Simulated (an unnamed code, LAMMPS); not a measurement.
## Sn in place of Ge at several sites of amorphous Si0.8Ge0.2 (132 atoms)

Aim: make Sn in place of Ge at several sites of amorphous Si0.8Ge0.2 (132 atoms), relax each, and compare their energies.

Program: the unnamed code. Level of theory: Kohn-Sham DFT, PBEsol, PAW (set soft_2), plane waves. Results are calculated unless marked as measured.

## Step 1: The structure

The cell holds 132 atoms: 106 Si and 26 Ge. Its edges and angles: a = 14.027 Å, b = 14.027 Å, c = 14.027 Å, α = 90.0°, β = 90.0°, γ = 90.0°. 132 atoms (106 Si, 26 Ge) placed at random at 2.93 g/cm³, melted at 3500 K for 10 ps at fixed volume with the Tersoff potential (Tersoff, Phys. Rev. B 39, 5566 (1989)). Quenched from 3500 K to 500 K at 5 K/ps and fixed volume, annealed at 1000 K for 20 ps, held 5 ps.

What the set-up can't give: The quench rate of 5 K/ps is orders of magnitude faster than experiment, which tends to freeze in extra defects. The starting topology of bonds comes from the classical model, and needn't be the one that DFT or experiment would give. The Brillouin zone is sampled at Γ only, in a cell whose shortest periodic width is 14 Å.

## Step 2: Single point at the start

A single point comes first, to see the forces before anything moves.

Input file input.yaml:

```yaml
crystal:
  lattice:
    - [14.0275, 0.0, 0.0]
    - [0.0, 14.0275, 0.0]
    - [0.0, 0.0, 14.0275]
  atoms:
    - { symbol: Si, position: [0.73982, 0.09326, 0.32059] }
    - { symbol: Si, position: [0.55769, 0.60758, 0.68258] }
    - { symbol: Si, position: [0.91268, 0.93199, 0.50916] }
    - { symbol: Si, position: [0.57451, 0.31889, 0.81171] }
    - { symbol: Si, position: [0.46148, 0.46308, 0.25953] }
    - { symbol: Si, position: [0.59581, 0.32323, 0.09878] }
    - { symbol: Si, position: [0.51221, 0.82685, 0.10867] }
    - { symbol: Si, position: [0.27327, 0.80648, 0.43314] }
    - { symbol: Si, position: [0.79946, 0.14643, 0.9973] }
    - { symbol: Si, position: [0.38564, 0.92574, 0.04578] }
    - { symbol: Si, position: [0.79974, 0.82179, 0.54418] }
    - { symbol: Si, position: [0.66608, 0.91515, 0.48983] }
    - { symbol: Si, position: [0.94355, 0.4514, 0.2821] }
    - { symbol: Si, position: [0.16389, 0.57552, 0.12091] }
    - { symbol: Si, position: [0.4973, 0.49283, 0.42566] }
    - { symbol: Si, position: [0.5491, 0.65136, 0.4065] }
    - { symbol: Si, position: [0.81757, 0.18267, 0.83545] }
    - { symbol: Si, position: [0.90116, 0.68863, 0.83478] }
    - { symbol: Si, position: [0.4922, 0.06165, 0.00415] }
    - { symbol: Si, position: [0.34166, 0.26817, 0.62226] }
    - { symbol: Si, position: [0.20492, 0.85996, 0.28264] }
    - { symbol: Si, position: [0.84065, 0.07486, 0.58282] }
    - { symbol: Si, position: [0.58768, 0.11373, 0.2447] }
    - { symbol: Si, position: [0.71294, 0.63202, 0.71646] }
    - { symbol: Si, position: [0.31668, 0.62491, 0.78066] }
    - { symbol: Si, position: [0.4761, 0.64098, 0.8312] }
    - { symbol: Si, position: [0.65118, 0.02865, 0.80154] }
    - { symbol: Si, position: [0.37834, 0.87253, 0.89239] }
    - { symbol: Si, position: [0.08042, 0.02599, 0.99822] }
    - { symbol: Si, position: [0.03977, 0.27731, 0.70996] }
    - { symbol: Si, position: [0.3372, 0.0639, 0.15065] }
    - { symbol: Si, position: [0.80946, 0.39662, 0.63326] }
    [... 94 atom lines left out ...]
    - { symbol: Ge, position: [0.29066, 0.3397, 0.47582] }
    - { symbol: Ge, position: [0.15399, 0.02462, 0.57113] }
    - { symbol: Ge, position: [0.05864, 0.07816, 0.30855] }
    - { symbol: Ge, position: [0.05769, 0.32771, 0.27671] }
    - { symbol: Ge, position: [0.05905, 0.53851, 0.36922] }
    - { symbol: Ge, position: [0.65416, 0.4013, 0.38058] }
kpoints:
  mp_grid: { grid: [1, 1, 1] }
hamiltonian:
  xc: pbesol
scf:
  occupations: { method: fermi_dirac, width: 0.025 }
output:
  forces: true
```

Launch:

```
dft run input.yaml --threads 4 --pin off --max-ram 8192MiB --backend cpu --events-out ev --progress --plain --runs-dir out
```

Numbers of over 12 decimals in the logs are rounded to 6 here.

Log:

```text
[...]
Pseudopotentials: kind: paw
Pseudopotential: Si, paw, valence charge 4, recommended cutoff 420 eV (normal), Si.paw
Pseudopotential: Ge, paw, valence charge 14, recommended cutoff 420 eV (normal), Ge.paw
[... 3 lines on functional and potentials left out ...]
Crystal: 132 atoms, lattice volume = 2760.202 Å³
Basis set: ecut = 420 eV, 54171 PW (Γ), exchange–correlation on 192×192×192 points (8 copies of the dense FFT grid, shifted against one another)
Bands: 526, of which v1, the nominal top of the filled ones, is band 394 counted from 1 (393 counted from 0)
Symmetry: 1 space group operations
Space group: P1 (ITA 1), of the structure as read, at distance tolerance 1.4e-4 Å
k-points: 1
[... 7 lines on functional and potentials left out ...]
Initial density: superposition of atomic densities (neutral atoms: chi_scale 0, normalization atom), corrected by the library's trained network
Initial wavefunctions: pseudopotential atomic-orbital guess
[...]
SCF iter   1: F=—  HF=-176433.700477 eV  |F-HF|=—  |Δ(HF+E_count)|=         —  Δρ=3.95e-3  dr2=1.64e0  ethr=1.77e-3  ⟨swp⟩=6.0  Hψ=2197  notcnv=0  defer=44
preconditioner: auto → Kerker (q_TF=auto, 2.214 Å⁻¹)  [metal: Δε(μ)=0.021 eV  Ē_g=7.525 eV  σ=0.025 eV  W_gap=0.21  n_scr=484 (ndim 8)  ℏωp=16.2 eV  f_vac=0.006  D(μ)=38.99/eV (n_scr^D=178)]
[...]
SCF iter  11: F=—  HF=-176433.428021 eV  |F-HF|=—  |Δ(HF+E_count)|=   3.31e-7  Δρ=1.49e-6  dr2=3.25e-7  ethr=1.58e-10  ⟨swp⟩=2.0  Hψ=810  notcnv=0  defer=110
SCF iter  12: F=-176433.428021 eV  HF=-176433.428021 eV  |F-HF|=5.39e-8  |Δ(HF+E_count)|=   4.94e-8  Δρ=9.03e-7  dr2=8.34e-8  ethr=1.27e-11  ⟨swp⟩=4.0  Hψ=1414  notcnv=0
SCF 1 converged in 12 iterations: F = -176433.428021 eV  dr2 = 8.34e-8
[...]
SCF converged after 12 iterations
Free energy (F): -176433.428021 eV
Harris-Foulkes:  -176433.428021 eV  (|F-HF|=5.39e-8)
Internal energy: -176433.350110 eV  (E = F + TS)
E sigma→0 (E₀):  -176433.389066 eV
Entropy (-TS):   -0.077911 eV (-0.590 meV/atom)
Fermi energy:    6.678570 eV
--- Per-component energies (eV) ---
[...]
Σ components = -176433.428021   (vs F -176433.428021, Δ=0.00e0)
--- Forces (eV/Å), atoms counted from 1 ---
  atom   1  Si    -0.10409075     0.18653961    -1.35792356
  atom   2  Si    -0.54432664    -0.18415110     0.33371733
  atom   3  Si     0.12857933     1.01240293     0.87210076
  atom   4  Si    -0.49629753     0.45206649     0.54837397
[...]
atom 132  Ge    -0.10995244    -0.47742184    -1.20368280
  max |Σ_I F_I| component: 2.21e-5 eV/Å
```

Elapsed: 48 s, on 4 threads of Arm Neoverse V1, shared host; peak memory 3.7 GiB.

The r.m.s. force at the start is 0.59 eV/Å.

## Step 3: Relaxation

The atoms are relaxed in the fixed cell, aiming at the force tolerance of the input.

Input file input.yaml:

```yaml
crystal:
  lattice:
    - [14.0275, 0.0, 0.0]
    - [0.0, 14.0275, 0.0]
    - [0.0, 0.0, 14.0275]
  atoms:
    [... the 132 atom lines of step 2 ...]
kpoints:
  mp_grid: { grid: [1, 1, 1] }
hamiltonian:
  xc: pbesol
scf:
  occupations: { method: fermi_dirac, width: 0.025 }
output:
  forces: true
relax:
  f_tol: 0.05
  max_steps: 120
```

Log:

```text
[...]
Crystal: 132 atoms, lattice volume = 2760.202 Å³
Basis set: ecut = 420 eV, 54171 PW (Γ), exchange–correlation on 192×192×192 points (8 copies of the dense FFT grid, shifted against one another)
Bands: 526, of which v1, the nominal top of the filled ones, is band 394 counted from 1 (393 counted from 0)
Symmetry: 1 space group operations
[...]
k-points: 1
[...]
SCF iter   1: F=—  HF=-176433.700478 eV  |F-HF|=—  |Δ(HF+E_count)|=         —  Δρ=3.95e-3  dr2=1.64e0  ethr=1.77e-3  ⟨swp⟩=6.0  Hψ=2197  notcnv=0  defer=44
[...]
SCF iter   7: F=—  HF=-176433.428015 eV  |F-HF|=—  |Δ(HF+E_count)|=   2.77e-5  Δρ=2.15e-5  dr2=8.11e-5  ethr=4.51e-8  ⟨swp⟩=2.0  Hψ=810  notcnv=0  defer=110
SCF iter   8: F=-176433.428005 eV  HF=-176433.428022 eV  |F-HF|=1.72e-5  |Δ(HF+E_count)|=   7.03e-6  Δρ=1.46e-5  dr2=1.84e-5  ethr=7.93e-9  ⟨swp⟩=3.0  Hψ=1319  notcnv=0
SCF 1 converged in 8 iterations: F = -176433.428005 eV  dr2 = 1.84e-5
[...]
relax step   1: F+E_penalty+E_count = -176433.42800513 eV  Δ(F+E_penalty+E_count) = +0.000e0 eV  max|allowed force component| = 1.785e0 eV/Å  Δτ_max = 0.0000 Å  (8 SCF iters, dr2 threshold 6.25e-5 eV, accepted)
[...]
relax step   2: F+E_penalty+E_count = -176439.35569592 eV  Δ(F+E_penalty+E_count) = -5.928e0 eV  max|allowed force component| = 6.360e-1 eV/Å  Δτ_max = 0.1902 Å  (7 SCF iters, dr2 threshold 1.00e-4 eV, accepted)
[...]
relax step   3: F+E_penalty+E_count = -176440.50281274 eV  Δ(F+E_penalty+E_count) = -1.147e0 eV  max|allowed force component| = 5.009e-1 eV/Å  Δτ_max = 0.1991 Å  (6 SCF iters, dr2 threshold 2.53e-5 eV, accepted)
relax step   4: F+E_penalty+E_count = -176440.97204107 eV  Δ(F+E_penalty+E_count) = -4.692e-1 eV  max|allowed force component| = 3.869e-1 eV/Å  Δτ_max = 0.2000 Å  (6 SCF iters, dr2 threshold 3.19e-5 eV, accepted)
relax step   5: F+E_penalty+E_count = -176441.30271938 eV  Δ(F+E_penalty+E_count) = -3.307e-1 eV  max|allowed force component| = 5.510e-1 eV/Å  Δτ_max = 0.1958 Å  (6 SCF iters, dr2 threshold 8.93e-5 eV, accepted)
relax step   6: F+E_penalty+E_count = -176441.53725157 eV  Δ(F+E_penalty+E_count) = -2.345e-1 eV  max|allowed force component| = 4.944e-1 eV/Å  Δτ_max = 0.2000 Å  (6 SCF iters, dr2 threshold 1.00e-4 eV, accepted)
relax step   7: F+E_penalty+E_count = -176441.79522673 eV  Δ(F+E_penalty+E_count) = -2.580e-1 eV  max|allowed force component| = 3.178e-1 eV/Å  Δτ_max = 0.1932 Å  (7 SCF iters, dr2 threshold 1.00e-4 eV, accepted)
relax step   8: F+E_penalty+E_count = -176442.01554379 eV  Δ(F+E_penalty+E_count) = -2.203e-1 eV  max|allowed force component| = 4.584e-1 eV/Å  Δτ_max = 0.1953 Å  (6 SCF iters, dr2 threshold 4.17e-5 eV, accepted)
relax step   9: F+E_penalty+E_count = -176442.10213845 eV  Δ(F+E_penalty+E_count) = -8.659e-2 eV  max|allowed force component| = 6.738e-1 eV/Å  Δτ_max = 0.1921 Å  (6 SCF iters, dr2 threshold 8.68e-5 eV, accepted)
relax step  10: F+E_penalty+E_count = -176442.19081055 eV  Δ(F+E_penalty+E_count) = -8.867e-2 eV  max|allowed force component| = 2.638e-1 eV/Å  Δτ_max = 0.0716 Å  (6 SCF iters, dr2 threshold 1.00e-4 eV, accepted)
relax step  11: F+E_penalty+E_count = -176442.20273743 eV  Δ(F+E_penalty+E_count) = -1.193e-2 eV  max|allowed force component| = 4.689e-1 eV/Å  Δτ_max = 0.2000 Å  (6 SCF iters, dr2 threshold 1.07e-5 eV, accepted)
relax step  12: F+E_penalty+E_count = -176442.25813398 eV  Δ(F+E_penalty+E_count) = -5.540e-2 eV  max|allowed force component| = 1.465e-1 eV/Å  Δτ_max = 0.0596 Å  (6 SCF iters, dr2 threshold 3.37e-5 eV, accepted)
relax step  13: F+E_penalty+E_count = -176442.27873477 eV  Δ(F+E_penalty+E_count) = -2.060e-2 eV  max|allowed force component| = 1.005e-1 eV/Å  Δτ_max = 0.0800 Å  (7 SCF iters, accepted)
relax step  14: F+E_penalty+E_count = -176442.29588741 eV  Δ(F+E_penalty+E_count) = -1.715e-2 eV  max|allowed force component| = 2.551e-1 eV/Å  Δτ_max = 0.1950 Å  (8 SCF iters, accepted)
relax step  15: F+E_penalty+E_count = -176442.31964550 eV  Δ(F+E_penalty+E_count) = -2.376e-2 eV  max|allowed force component| = 7.947e-2 eV/Å  Δτ_max = 0.0892 Å  (6 SCF iters, dr2 threshold 3.06e-5 eV, accepted)
relax step  16: F+E_penalty+E_count = -176442.20037918 eV  Δ(F+E_penalty+E_count) = +1.193e-1 eV  max|allowed force component| = 5.098e-1 eV/Å  Δτ_max = 0.2000 Å  (8 SCF iters, rejected (line search))
[...]
relax step  17: F+E_penalty+E_count = -176442.33237521 eV  Δ(F+E_penalty+E_count) = -1.273e-2 eV  max|allowed force component| = 3.829e-2 eV/Å  Δτ_max = 0.0431 Å  (8 SCF iters, accepted)
SCF converged after 8 iterations
Free energy (F): -176442.332375 eV
[...]
Internal energy: -176442.316505 eV  (E = F + TS)
E sigma→0 (E₀):  -176442.324440 eV
Entropy (-TS):   -0.015870 eV (-0.120 meV/atom)
Fermi energy:    6.602672 eV
[...]
Σ components = -176442.332375   (vs F -176442.332375, Δ=0.00e0)
--- Forces (eV/Å), atoms counted from 1 ---
  atom   1  Si     0.00124405    -0.01031358    -0.00453609
  atom   2  Si     0.00088487     0.00575668    -0.00609202
  atom   3  Si     0.00179817    -0.00059455     0.00046721
  atom   4  Si    -0.00075544     0.00083200    -0.00331964
[...]
atom 132  Ge     0.00042271    -0.00371036    -0.00539390
  max |Σ_I F_I| component: 1.67e-5 eV/Å
--- Relaxed structure (17 steps of the walk, 16 accepted, 0 SCFs on fresh bases) ---
  F+E_penalty+E_count = -176442.33237521 eV   max|allowed force component| = 3.829e-2 eV/Å
  atoms:
    - { symbol: Si, position: [0.734347, 0.094730, 0.305979] }
    - { symbol: Si, position: [0.567473, 0.608931, 0.668891] }
    - { symbol: Si, position: [0.917417, 0.927371, 0.531353] }
    - { symbol: Si, position: [0.570515, 0.332985, 0.808528] }
[...]
- { symbol: Ge, position: [0.666320, 0.373117, 0.361401] }
```

The job ended after 8.7 min (4 threads; peak memory 3.7 GiB; 34 min of CPU time).

The relaxation converged after 17 steps, 8.90 eV below its start, with a largest force component of 0.038 eV/Å.

(Continued in part 2 of 3.)

[Logs are printed without paths, hosts, clocks, repeated set-up lines and the standing remarks that a program may print on its own settings, such as how far it seeks lower states.]

[Hosts, paths, dates, database ids (printed as entryN), source tags and the programs' standing remarks are cut or masked in the printed files.]
